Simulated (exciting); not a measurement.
AlN, space group P6_3mc, Al K edge of atom 1, with 4 N at 1.89 Å (tetrahedral, site symmetry 3m); the tensor is averaged over the atoms equivalent by symmetry. Method: exciting, all-electron LAPW+lo, LDA, exchange and screened direct term (singlet BSE), 5×5×3 shifted k points, 17 conduction bands, |G+q| up to 3 bohr⁻¹, full RPA screening with nempty = 38, Lorentzian half width 0.45 eV.

```xyz
4
Lattice="3.1130 0.0000 0.0000 -1.5565 2.6959 0.0000 0.0000 0.0000 4.9810" Properties=species:S:1:pos:R:3 pbc="T T T"
Al    1.5565    0.8986    2.4905
Al    0.0000    1.7973    0.0000
N     1.5565    0.8986    4.3833
N     0.0000    1.7973    1.8928
```

Energy from the Kohn–Sham onset, core level to the lowest empty state found on the meshes used; scaled to the maximum of the polarisation mean:

```csv
E (eV),curve 1,curve 2
-4.0,0.02,0.03
-3.5,0.03,0.03
-3.0,0.04,0.04
-2.5,0.05,0.05
-2.0,0.07,0.07
-1.5,0.12,0.11
-1.0,0.24,0.20
-0.5,0.64,0.48
0.0,0.92,1.09
0.5,0.48,0.76
1.0,0.39,0.57
1.5,0.34,0.50
2.0,0.31,0.45
2.5,0.32,0.57
3.0,0.41,0.91
3.5,0.61,0.72
4.0,0.74,0.56
4.5,0.85,0.37
5.0,1.02,0.33
5.5,1.25,0.34
6.0,0.76,0.40
6.5,0.54,0.41
7.0,0.42,0.39
7.5,0.41,0.34
8.0,0.37,0.42
8.5,0.31,0.74
9.0,0.36,0.90
9.5,0.36,0.64
10.0,0.29,0.45
10.5,0.29,0.34
11.0,0.24,0.25
11.5,0.19,0.23
12.0,0.19,0.24
12.5,0.20,0.28
13.0,0.21,0.28
13.5,0.23,0.26
14.0,0.21,0.22
14.5,0.21,0.23
```

The database entry behind the starting cell differs from later determinations by our own check (inner coordinate u about 0.002 short), so it need not match the best structure at ambient conditions.

The curves are the diagonal elements of Im ε for ε ∥ c and ⊥ c. Which is which?

Curve 1: ε ⊥ c, maxima -0.1 eV (0.99), 5.4 eV (1.29) and 9.2 eV (0.38); 1 lower ones aren't listed. Curve 2: ε ∥ c, maxima 0.1 eV (1.10), 3.1 eV (0.93) and 8.8 eV (0.95); 2 lower ones aren't listed. A K edge probes the empty p states along ε, which follow the bonds' lengths and directions.

Wall times in the study that this comes from, which may hold more runs than are used here (exciting, LDA, LAPW, AlN, 4 atoms), all on 4 MPI ranks of Arm Neoverse V1, shared host:

| run | k-mesh | empty bands | runs | wall time |
| --- | --- | --- | --- | --- |
| SCF | 6×6×3 | – | 2 | 39 to 42 s each |
| core-level BSE | 5×5×3 | 17 | 1 | 9.1 min |

Each time is that of one step. Some steps read the files of earlier runs, which need not all be listed here.

[Banner, clock and machine lines of the logs are left out without a mark of their own.]

[Logs are printed without paths, hosts, clocks, repeated set-up lines and the standing remarks that a program may print on its own settings, such as how far it seeks lower states.]

[Hosts, paths, dates, database ids (printed as entryN), source tags and the programs' standing remarks are cut or masked in the printed files.]
